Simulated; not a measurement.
# Polarisability and absorbance of two-dimensional SnSe2 (model structure), part 2 of 2

Wanted: the polarisability per area and the absorbance of a SnSe2 (model structure) sheet. The structure is a model built here, which may or may not match a known phase.

DFT, PBE, plane-wave PAW, default files, scalar-relativistic, independent-particle optical response without local fields.

So far: The structure; Relaxation.

## 3. Ground state and bands

First the ground state: is it a metal or has it a gap?

This step: DFT, PBE, plane-wave PAW, default files, scalar-relativistic, ground state.

The cell differs from the one that the last finished run ended in (c 29.639 → 18.190 Å).

Contents of input.yaml:

```yaml
crystal:
  lattice:
    - [3.8693540895, 0.0, 0.0]
    - [-1.9346770448, 3.3509589378, 0.0]
    - [0.0, 0.0, 18.19]
  atoms:
    - { symbol: Sn, position: [0.3333333333, 0.6666666667, 0.5] }
    - { symbol: Se, position: [0.0, 0.0, 0.5877472583] }
    - { symbol: Se, position: [0.6666666667, 0.3333333333, 0.4122527417] }
kpoints:
  mp_grid: { grid: [8, 8, 1] }
  band_path:
    path:
      - [0.0, 0.0, 0.0]
      - [0.5, 0.0, 0.0]
      - [0.33333333, 0.33333333, 0.0]
      - [0.0, 0.0, 0.0]
    npoints: 20
scf:
  occupations: { method: fermi_dirac, width: 0.05 }
  n_extra_bands: 7
hamiltonian:
  xc: pbe
  pseudopotentials: { kind: paw }
output:
  forces: true
  stress: true
  populations: true
  write_bands: true
  write_density: true
  write_potential: true
  elf: true
  volumetric_format: npy
```

Run with:

```console
> dft run input.yaml --threads 4 --pin off --max-ram 8192MiB --backend cpu --events-out ev --progress --plain --runs-dir out
```

Numbers of over 12 decimals in the logs are rounded to 6 here.

What it wrote:

```text
[...]
Crystal: 3 atoms, lattice volume = 235.852 Å³
Basis set: ecut = 420 eV, 4645 PW (Γ), exchange–correlation on 54×54×250 points (8 copies of the dense FFT grid, shifted against one another)
Bands: 30, of which v1, the nominal top of the filled ones, is band 23 counted from 1 (22 counted from 0)
Symmetry: 12 space group operations
[...]
k-points: 10 of 64
[...]
SCF iter   1: F=—  HF=-16963.382741 eV  |F-HF|=—  |Δ(HF+E_count)|=         —  Δρ=9.08e-4  dr2=4.77e-3  ethr=1.77e-3  ⟨swp⟩=7.3  Hψ=1437  notcnv=0  defer=3
[...]
SCF iter   6: F=-16963.384227 eV  HF=-16963.384227 eV  |F-HF|=2.69e-8  |Δ(HF+E_count)|=   1.98e-7  Δρ=4.82e-6  dr2=5.06e-8  ethr=2.17e-10  ⟨swp⟩=17.1  Hψ=2552  notcnv=0
SCF 1 converged in 6 iterations: F = -16963.384227 eV  dr2 = 5.06e-8
[...]
NSCF: frozen V_eff on 61 k-points
WARN: The input density's exchange-correlation potential varies sharply where the density is thin. Do not read a vacuum level from v_tot or v_xc, or from such a field of the output density. On a cell that repeats whose density bears no net charge and no dipole along the vacuum's axis use v_es (v_loc + v_h of the components); under efield.dipole_correction with no amplitude use v_es + v_field, which holds any external [...]
SCF converged after 6 iterations
Free energy (F): -16963.384227 eV
[...]
Internal energy: -16963.384175 eV  (E = F + TS)
E sigma→0 (E₀):  -16963.384201 eV
Entropy (-TS):   -0.000052 eV (-0.017 meV/atom)
Fermi energy:    -1.035633 eV
[...]
--- Forces (eV/Å), atoms counted from 1 ---
  atom   1  Sn     0.00000000     0.00000000     0.00000000
  atom   2  Se    -0.00000000    -0.00000000    -0.01319642
  atom   3  Se     0.00000000     0.00000000     0.01319642
  max |Σ_I F_I| component: 9.25e-18 eV/Å
--- Stress (GPa, compression-positive) ---
       -0.016468       0.000000      -0.000000
        0.000000      -0.016468      -0.000000
       -0.000000      -0.000000      -0.028633
  P = ⅓ Tr σ = -0.0205 GPa (-0.205 kbar)
--- Band table (eV; the first three rows and the last of 10) ---
  k-point 0: bands = [... 19 lower, -1.9131, -1.9131, -1.5344, -1.5344, 0.0487, 1.5998, 3.1175, 3.1175, ... 3 higher]
  k-point 1: bands = [... 19 lower, -2.4378, -2.3390, -2.2078, -1.4499, 0.6453, 2.2654, 3.0626, 3.4445, ... 3 higher]
  k-point 2: bands = [... 19 lower, -3.2537, -2.9674, -2.2167, -1.5430, 0.3483, 2.5979, 4.0015, 4.0028, ... 3 higher]
  k-point 9: bands = [... 19 lower, -4.8067, -4.2828, -2.3478, -2.1139, 0.3159, 3.6953, 3.8804, 4.8354, ... 3 higher]
--- Löwdin populations: 3 sites ---
  site symbol       q [e]
     0     Sn     13.3554
     1     Se     16.2606
     2     Se     16.2606
  spilling = 0.002681 (of n_electrons = 46.000000)
```

Elapsed: 3.6 s, on 4 threads of AMD EPYC 7R43, shared host; peak memory 0.65 GiB; 13 s of CPU time.

Reading the cycles: dr2 is the Hartree energy of the density residual (eV), the measure of convergence; HF is the Harris–Foulkes estimate of the energy, which meets the free energy F at convergence.

This step gave:

| Item | Value |
| --- | --- |
| free energy | -16963.3842 eV |
| Fermi energy | -1.036 eV |
| gap by band count | 0.7840 eV |
| electrons | 46 |
| symmetry operations | 12 |
| gap on the path | 0.7840 eV |
| least direct gap on the path | 1.101 eV |

There is a gap, 0.78 eV on the path, so no carriers' term is needed. The cell is left with forces up to 0.01 eV/Å after its relaxation.

Electronic bands along the path, in eV, zero at the Fermi level; v1 is the highest filled band, c1 the lowest empty one:

```csv
point,v4,v3,v2,v1,c1,c2,c3,c4
Γ,-0.88,-0.88,-0.50,-0.50,1.08,2.63,4.15,4.15
halfway,-2.22,-1.93,-1.18,-0.51,1.38,3.63,5.04,5.04
M,-2.62,-2.56,-1.07,-0.73,0.37,3.67,5.01,5.30
halfway,-3.37,-2.86,-1.23,-1.04,1.11,4.66,4.83,5.31
K,-3.92,-3.55,-1.20,-1.20,1.38,4.85,4.85,6.11
halfway,-3.10,-1.81,-1.29,-0.85,1.70,4.24,4.62,5.14
Γ,-0.88,-0.88,-0.50,-0.50,1.08,2.63,4.15,4.15
```

ELF in the ca plane at fractional y = 0.000, with atoms of Se within 0.2 Å of it. It is the smooth field of the valence electrons, not physical close to the nuclei.

Values, 5 rows by 16 columns, each cell a mean:
```
0.00 0.00 0.00 0.00 0.00 0.03 0.09 0.08 0.54 0.62 0.80 0.28 0.01 0.00 0.00 0.00
0.00 0.00 0.00 0.00 0.03 0.29 0.56 0.38 0.36 0.58 0.41 0.07 0.00 0.00 0.00 0.00
0.00 0.00 0.00 0.00 0.05 0.46 0.73 0.49 0.24 0.16 0.05 0.01 0.00 0.00 0.00 0.00
0.00 0.00 0.00 0.00 0.02 0.20 0.44 0.29 0.43 0.70 0.56 0.12 0.00 0.00 0.00 0.00
0.00 0.00 0.00 0.00 0.00 0.01 0.04 0.06 0.55 0.51 0.82 0.31 0.02 0.00 0.00 0.00
```
Atoms in or near the plane, at fractional coordinates: Se at (0.59, 0.00).

Valence density in the ca plane at fractional y = 0.000, with atoms of Se within 0.2 Å of it. It is the smooth field of the valence electrons, not physical close to the nuclei.

Values in e/Å³, 5 rows by 16 columns, each cell a mean:
```
 0  0  0  0  0  0  0  0  0  7  0  0  0  0  0  0
 0  0  0  0  0  0  0  0  0  0  0  0  0  0  0  0
 0  0  0  0  0  0  0  0  0  0  0  0  0  0  0  0
 0  0  0  0  0  0  0  0  0  0  0  0  0  0  0  0
 0  0  0  0  0  0  0  0  1 12  0  0  0  0  0  0
```
Atoms in or near the plane, at fractional coordinates: Se at (0.59, 0.00).

## 4. Spectrum

The spectrum is a sum over vertical transitions between filled and empty bands at the fixed density, so many empty bands are needed.

This step: DFT, PBE, plane-wave PAW, default files, scalar-relativistic, independent-particle optical response without local fields.

input.yaml, the sections that differ from step 3:

```yaml
kpoints:
  mp_grid: { grid: [8, 8, 1] }
scf:
  occupations: { method: fixed }
output:
  optics:
    e_range: [0, 20]
    de: 0.05
    sigma: 0.1
    nscf_kmesh: { grid: [15, 15, 1] }
    bands: { spectra_wanted_up_to: 20 }
# crystal, hamiltonian: as in step 3
```

What it wrote:

```text
[...]
Crystal: 3 atoms, lattice volume = 235.852 Å³
Basis set: ecut = 420 eV, 4645 PW (Γ)
Bands: 28, of which v1, the nominal top of the filled ones, is band 23 counted from 1 (22 counted from 0)
Symmetry: 12 space group operations
[...]
k-points: 10 of 64
[...]
SCF iter   1: F=—  HF=-16963.383422 eV  |F-HF|=—  |Δ(HF+E_count)|=         —  Δρ=8.69e-4  dr2=4.06e-3  ethr=1.77e-3  ⟨swp⟩=5.1  Hψ=1043  notcnv=0  defer=29
[...]
SCF iter   9: F=-16963.384309 eV  HF=-16963.384309 eV  |F-HF|=3.64e-12  |Δ(HF+E_count)|=  1.46e-11  Δρ=5.63e-8  dr2=7.18e-12  ethr=1.00e-12  ⟨swp⟩=13.6  Hψ=1352  notcnv=0
SCF 1 converged in 9 iterations: F = -16963.384309 eV  dr2 = 7.18e-12
[...]
output.optics: what the bands over the 97 summed would add to eps1, eps2 and the energy-loss function is held between a lower and an upper bound (5 Lanczos steps). eps1, eps2 and their loss function (loss_summed_bands) are given on every row as the summed bands alone make them. Along an axis, on a row where the two bounds hold the loss function to about 1 % of the greater of itself and 0.5 % of |1/eps|, its cell (loss_completed) is given, with the completed eps1 and eps2 that it is formed of (a cell that is left empty reads nan in the table and null in the record). The two bounds hold it so along every axis on all 401 rows up to 20.000 eV. [rest of the remark cut]
SCF converged after 9 iterations
Free energy (F): -16963.384309 eV
[...]
Internal energy: -16963.384309 eV  (E = F + TS)
E sigma→0 (E₀):  -16963.384309 eV
Fermi energy:    -1.449985 eV
[...]
--- Band table (eV; the first three rows and the last of 10) ---
  k-point 0: bands = [... 19 lower, -1.9132, -1.9132, -1.5345, -1.5345, 0.0486, 1.5997, 3.1174, 3.1174, ... 1 higher]
  k-point 1: bands = [... 19 lower, -2.4379, -2.3391, -2.2078, -1.4500, 0.6452, 2.2654, 3.0625, 3.4444, ... 1 higher]
  k-point 2: bands = [... 19 lower, -3.2538, -2.9674, -2.2168, -1.5431, 0.3482, 2.5979, 4.0015, 4.0027, ... 1 higher]
  k-point 9: bands = [... 19 lower, -4.8067, -4.2829, -2.3479, -2.1140, 0.3158, 3.6952, 3.8803, 4.8353, ... 1 higher]
```

Run time: 36 s. Hardware: 4 threads; peak memory 1.4 GiB.

Read-outs, printed or worked out from the files:

```
static polarisability along x                         : 5.325 Å
onset (0.5 % absorbance, or the direct gap if higher) : 1.358 eV
strongest absorbance peak                             : 4.442 eV
peak absorbance                                       : 24.20 %
least direct gap on the mesh                          : 1.116 eV
bands summed                                          : 97
spectra valid up to                                   : 26.77 eV
program's estimate of the k-sum error in Im epsilon   : 0.05 %
electrons in the f-sum                                : 21.12
```

The absorbance of the free sheet, E ∥ x or y has structure finer than the step of the table below, so its rows give means over 1 eV, whole bins alone (the curve runs from 0 to 20 eV). Peaks (eV: height): 3.3: 21.6, 4.5: 24.2, 5.7: 16.9, 6.0: 17.2, 8.4: 13.1.

The absorbance of the free sheet, E ∥ x or y by photon energy; means over each step:

| photon energy (eV) | absorbance of the free sheet, E ∥ x or y (%) |
| --- | --- |
| 1 | 0.169 |
| 2 | 3.27 |
| 3 | 12.0 |
| 4 | 14.5 |
| 5 | 14.9 |
| 6 | 14.3 |
| 7 | 5.82 |
| 8 | 8.75 |
| 9 | 8.65 |
| 10 | 4.83 |
| 11 | 5.53 |
| 12 | 4.26 |
| 13 | 3.80 |
| 14 | 2.91 |
| 15 | 2.51 |
| 16 | 1.65 |
| 17 | 1.88 |
| 18 | 1.47 |
| 19 | 1.25 |

The Im polarisability per area, E ∥ x or y has structure finer than the step of the table below, so its rows give means over 0.5 eV, whole bins alone (the curve runs from 0 to 20 eV). Peaks (eV: height): 3.30: 13.4, 4.45: 11.5, 5.65: 5.70, 8.35: 2.86.

The Im polarisability per area, E ∥ x or y by photon energy; means over each step:

photon energy (eV), Im polarisability per area, E ∥ x or y (Å) and a bar:
```
      0.5        0.0 
      1.0        0.1 
      1.5        0.9 ###
      2.0        2.7 #########
      2.5        3.6 ############
      3.0        7.7 ##########################
      3.5        7.8 ###########################
      4.0        5.9 ####################
      4.5        8.8 ##############################
      5.0        5.4 ###################
      5.5        4.5 ###############
      6.0        4.6 ################
      6.5        2.6 #########
      7.0        1.4 #####
      7.5        1.1 ####
      8.0        1.9 ######
      8.5        2.5 #########
      9.0        1.6 #####
      9.5        1.2 ####
     10.0        0.8 ###
     10.5        0.7 ##
     11.0        0.9 ###
     11.5        0.7 ##
     12.0        0.6 ##
     12.5        0.5 ##
     13.0        0.5 ##
     13.5        0.4 ##
     14.0        0.3 #
     14.5        0.3 #
     15.0        0.3 #
     15.5        0.2 #
     16.0        0.2 #
     16.5        0.2 #
     17.0        0.2 #
     17.5        0.1 
     18.0        0.1 
     18.5        0.1 
     19.0        0.1 
     19.5        0.1
```

Re polarisability per area, E ∥ x or y against photon energy:

photon energy (eV), Re polarisability per area, E ∥ x or y (Å) and a bar from the least value:
```
      0.0        5.3 ####################
      0.5        5.5 #####################
      1.0        6.1 ######################
      1.5        7.0 ########################
      2.0        7.8 ##########################
      2.5        6.7 #######################
      3.0        9.6 ##############################
      3.5        0.1 #########
      4.0        2.1 #############
      4.5       -1.4 #####
      5.0       -1.8 ####
      5.5       -0.3 ########
      6.0       -1.5 #####
      6.5       -3.7 
      7.0       -1.9 ####
      7.5       -1.2 ######
      8.0        0.0 ########
      8.5       -1.6 #####
      9.0       -1.7 #####
      9.5       -1.7 ####
     10.0       -1.4 #####
     10.5       -1.0 ######
     11.0       -1.1 ######
     11.5       -1.2 ######
     12.0       -1.0 ######
     12.5       -0.9 ######
     13.0       -0.8 ######
     13.5       -0.9 ######
     14.0       -0.8 #######
     14.5       -0.7 #######
     15.0       -0.6 #######
     15.5       -0.6 #######
     16.0       -0.6 #######
     16.5       -0.5 #######
     17.0       -0.5 #######
     17.5       -0.4 #######
     18.0       -0.4 #######
     18.5       -0.4 #######
     19.0       -0.3 ########
     19.5       -0.3 ########
     20.0       -0.3 ########
```

## 5. Static response with local fields

A static field by perturbation theory: the induced potential is included, and the Born charges come with it.

This step: DFT, PBE, plane-wave PAW, default files, scalar-relativistic, static field response by perturbation theory with local fields.

input.yaml, the sections that differ from step 4:

```yaml
crystal:
  lattice:
    - [3.8693540895, 0.0, 0.0]
    - [-1.9346770448, 3.3509589378, 0.0]
    - [0.0, 0.0, 18.19]
  atoms:
    - { symbol: Sn, position: [0.3333333333, 0.6666666667, 0.5] }
    - { symbol: Se, position: [0.0, 0.0, 0.5877472583] }
    - { symbol: Se, position: [0.6666666667, 0.3333333333, 0.4122527417] }
  periodic: [true, true, false]
dielectric: {}
# kpoints, scf, hamiltonian: as in step 4
# output: removed
```

What it wrote:

```text
[...]
Warning: crystal.symmetry: narrowed to the stabiliser of the run's FFT grids — unitary ops 12 → 6. A dielectric: run reduces its k-points by its symmetry operations and, unless it solves one direction alone, fills in the field directions that it does not solve by them, which is exact only for operations that map its FFT grids onto themselves: under any other, a row that it fills in would bear another direction's share of the grids' error, or an atom's Born charges a like atom's. Excluded: 6 operations. The run can therefore solve more perturbations, solve them on more k-points, or both, and cost more. [rest of the remark cut]
[...]
Crystal: 3 atoms, lattice volume = 391.374 Å³
Basis set: ecut = 420 eV, 7697 PW (Γ), exchange–correlation on 54×54×432 points (8 copies of the dense FFT grid, shifted against one another)
Bands: 28, of which v1, the nominal top of the filled ones, is band 23 counted from 1 (22 counted from 0)
Symmetry: 12 space group operations
k-points: 21 of 64 (irreducible under 2 space group operations, time reversal used)
[...]
SCF iter   1: F=—  HF=-16963.386518 eV  |F-HF|=—  |Δ(HF+E_count)|=         —  Δρ=6.49e-4  dr2=4.25e-3  ethr=1.77e-3  ⟨swp⟩=7.0  Hψ=2475  notcnv=0  defer=59
[...]
SCF iter   8: F=-16963.384228 eV  HF=-16963.384228 eV  |F-HF|=4.00e-11  |Δ(HF+E_count)|=   1.13e-8  Δρ=6.40e-8  dr2=1.44e-11  ethr=1.00e-12  ⟨swp⟩=20.4  Hψ=3765  notcnv=0
SCF 1 converged in 8 iterations: F = -16963.384228 eV  dr2 = 1.44e-11
[...]
DFPT response loops at Γ: preconditioner auto → none (the input reference at scf.mixing.eps_inf says where Resta's filter doesn't serve); β = 0.50; Broyden in place of MSR1
── the response to a field inside a basis, on 12×12×1 k-points: an SCF that follows is theirs, and a resumed run solves both again ──
Bands: 24, of which v1, the nominal top of the filled ones, is band 23 counted from 1 (22 counted from 0)
k-points: 42 of 144 (irreducible under 2 space group operations, time reversal used)
[...]
Eigensolver: Dense (42 Hₖ)
SCF iter   1: F=—  HF=-16963.375031 eV  |F-HF|=—  |Δ(HF+E_count)|=         —  Δρ=5.63e-5  dr2=6.93e-6  ethr=1.00e-1
[...]
SCF iter   4: F=-16963.375036 eV  HF=-16963.375036 eV  |F-HF|=3.17e-8  |Δ(HF+E_count)|=   1.17e-7  Δρ=1.47e-6  dr2=8.58e-9  ethr=6.50e-10
SCF 1 converged in 4 iterations: F = -16963.375036 eV  dr2 = 8.58e-9
[...]
SCF converged after 8 iterations
Free energy (F): -16963.384228 eV
[...]
Internal energy: -16963.384228 eV  (E = F + TS)
E sigma→0 (E₀):  -16963.384228 eV
Fermi energy:    -6.044827 eV
[...]
--- Band table (eV; the first three rows and the last of 21) ---
  k-point 0: bands = [... 19 lower, -6.5080, -6.5080, -6.1294, -6.1294, -4.5462, -2.9952, -1.4774, -1.4774, ... 1 higher]
  k-point 1: bands = [... 19 lower, -7.0328, -6.9339, -6.8027, -6.0448, -3.9496, -2.3295, -1.5320 (-1.5320°), -1.1504, ... 1 higher]
  k-point 2: bands = [... 19 lower, -7.8487, -7.5623, -6.8117, -6.1379, -4.2466, -1.9969, -0.5937 (-0.5937°), -0.5922, ... 1 higher]
  k-point 20: bands = [... 19 lower, -9.2571, -8.3969, -7.1731, -6.5039, -4.1558, -1.2363, -0.5092, 0.0715, ... 1 higher]
  ° read free of the cell's end (the report's vacuum.weakly_bound_levels)
--- Dielectric response (ions clamped): 3 representative field directions + reference, inside a basis on a mesh of 144 k-points (Σ response iterations 15) ---
  ε∞ (high-frequency dielectric tensor):
        3.077075     0.000000     0.000000
       -0.000000     3.077075     0.000000
        0.000000    -0.000000     1.175450
  α∞ (the layer's polarisability for a field applied outside it; Å, Gaussian; ε∞ is over the cell's 30.184 Å):
        4.989146     0.000000     0.000000
       -0.000000     4.989146     0.000000
        0.000000    -0.000000     0.421432
  Born effective charges Z* (e; rows j = field, columns β = displacement):
    site 0:
         4.98519    0.00000    0.00000
         0.00000    4.98519   -0.00000
         0.00000   -0.00000    0.28868
    site 1:
        -2.49259   -0.00000   -0.00000
        -0.00000   -2.49259    0.00000
        -0.00000    0.00000   -0.14434
    site 2:
        -2.49259   -0.00000   -0.00000
        -0.00000   -2.49259    0.00000
        -0.00000    0.00000   -0.14434
  Z* charge neutrality: 4.696e-3 e pre-enforcement
  solved inside a basis spanned on kpoints, on 12×12×1 k-points, its susceptibility summed on 14×14×1: ε∞ is read to err by 1.2e-2, Z* by 3.4e-2 e (field_mesh: kpoints solves on kpoints); Z* is corrected for what the basis lacks
```

It took 68 s on 4 threads; peak memory 1.7 GiB; 4.2 min of CPU time.

Read-outs, printed or worked out from the files:

* static polarisability along x: 4.989 Å

Polarisability per area with local fields (Å):

```
4.99 0.00 0.00
0.00 4.99 0.00
0.00 0.00 0.42
```

Diagonal elements. Born, by row:

| atom | Z*xx (e) | Z*yy (e) | Z*zz (e) |
| --- | --- | --- | --- |
| Sn1 | 4.985 | 4.985 | 0.289 |
| Se2 | -2.493 | -2.493 | -0.144 |
| Se3 | -2.493 | -2.493 | -0.144 |

The principal values of the polarisability per area with local fields are 0.42, 4.99 and 4.99 Å.

## 6. Outcome

```json
{"gap on the path": "0.784 eV", "least direct gap on the path": "1.10 eV", "static polarisability along x": "5.33 Å", "onset (0.5 % absorbance, or the direct gap if higher)": "1.36 eV", "strongest absorbance peak": "4.44 eV", "peak absorbance": "24.2 %", "static polarisability along x (static response with local fields)": "4.99 Å"}
```

**Reading.** At this level (PBE, independent particles) the SnSe2 sheet has a static in-plane polarisability of 5.33 Å (4.99 Å with local fields) and absorbs 4.7 % of green light at normal incidence. The gap is indirect (0.78 eV), so absorption without phonons can begin only at the direct gap of 1.10 eV. In the base run the highest peak of the absorbance is 24.2 % of normally incident light, at 4.44 eV (E ∥ x, up to 20 eV). With local fields and the functional's kernel the static response is 4.99 against 5.33 for independent particles (-6 %). In the base spectrum excitons and phonon-assisted transitions are missing, and so are local fields; PBE gaps are as a rule too small, which pulls the onset down and the polarisability up. In the base run ε includes the program's bounded estimate of what the bands above those summed add. Spin-orbit coupling is left out although heavy atoms are present. In the base run the cell is 18.2 Å high, and the in-plane polarisability is (ε − 1) times that height over 4π; a run in another cell uses its own height.

[Logs are printed without paths, hosts, clocks, repeated set-up lines and the standing remarks that a program may print on its own settings, such as how far it seeks lower states.]

[Hosts, paths, dates, database ids (printed as entryN), source tags and the programs' standing remarks are cut or masked in the printed files.]
